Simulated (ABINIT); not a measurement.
BN (P6_3mc), treated twice.

The database entry behind the starting cell has ideal inner coordinates that were not refined, so it need not match the best structure at ambient conditions.

It takes space group P6_3mc (No. 186, hexagonal). The conventional cell has a = 2.536 Å, b = 2.536 Å, c = 4.199 Å, α = 90.00°, β = 90.00°, γ = 120.00°. Nearest to B lie 4 N at 1.56 to 1.57 Å. N has 4 B at 1.56 to 1.57 Å nearest. Farther neighbours and most contacts between anions are not listed.

```
B N
1.0
     2.53600    0.00000    0.00000
    -1.26800    2.19624    0.00000
     0.00000    0.00000    4.19900
B N
2 2
Direct
  0.66667 0.33333 0.00000
  0.33333 0.66667 0.50000
  0.66667 0.33333 0.37500
  0.33333 0.66667 0.87500
```

The cell and positions come from the Crystallography Open Database and are kept as given unless a step says otherwise. This is not the form that BN usually takes at ambient conditions.

The first (ABINIT, G0W0 on PBE, norm-conserving files, 6×6×4 mesh, 82 bands, screening to 149.7 eV, Godby-Needs plasmon pole) moved the gap on the mesh from 5.28 eV to 6.64 eV.

What gap does the second give (ABINIT, G0W0 on PBE, norm-conserving files, 6×6×4 mesh, 125 bands, screening to 203.5 eV, Godby-Needs plasmon pole)?

6.75 eV, that is +0.11 eV from the first. More bands and a higher cutoff deepen the correlation part, unequally for the two edges.

The 6×6×4 mesh is coarse for this cell, which bears on the long-range parts of exchange and screening.

Measured cost of this study's runs, whether or not they are used above (ABINIT, PBE, BN, 4 atoms, cutoff 36 Ha), all on 4 MPI ranks of Arm Neoverse V1, shared host:

| run | k-mesh | bands | screening cutoff | frequencies | wall time |
| --- | --- | --- | --- | --- | --- |
| SCF | 9×9×6 | – | – | – | 10 s |
| states at fixed density | 6×6×4 | 609 | – | – | 31 s |
| screening | 6×6×4 | 82 | 5.5 Ha | plasmon pole | 31 s |
| G0W0 self-energy | 6×6×4 | 82 | 5.5 Ha | plasmon pole | 13 s |
| screening | 6×6×4 | 125 | 7.5 Ha | plasmon pole | 69 s |
| G0W0 self-energy | 6×6×4 | 125 | 7.5 Ha | plasmon pole | 35 s |

Each time is that of one step. Some steps read the files of earlier runs, which need not all be listed here.

[Paths, hosts, dates, memory and timing lines, banners, echoed tables and standing remarks are left out of the program output.]

[Logs are printed without paths, hosts, clocks, repeated set-up lines and the standing remarks that a program may print on its own settings, such as how far it seeks lower states.]

[Runs of the session that timed out or met a known fault of the program may be left out.]

[Hosts, paths, dates, database ids (printed as entryN), source tags and the programs' standing remarks are cut or masked in the printed files.]

[G0W0 gaps are taken among the corrected bands and points alone; a level outside them can change the order at an edge.]

[Where the unnamed code stands beside ABINIT at settings called matched, ABINIT's density can come from a denser mesh and the files from another edition; pairs whose starting gaps differed by over 0.03 eV were left out, so agreement reads better than it is.]
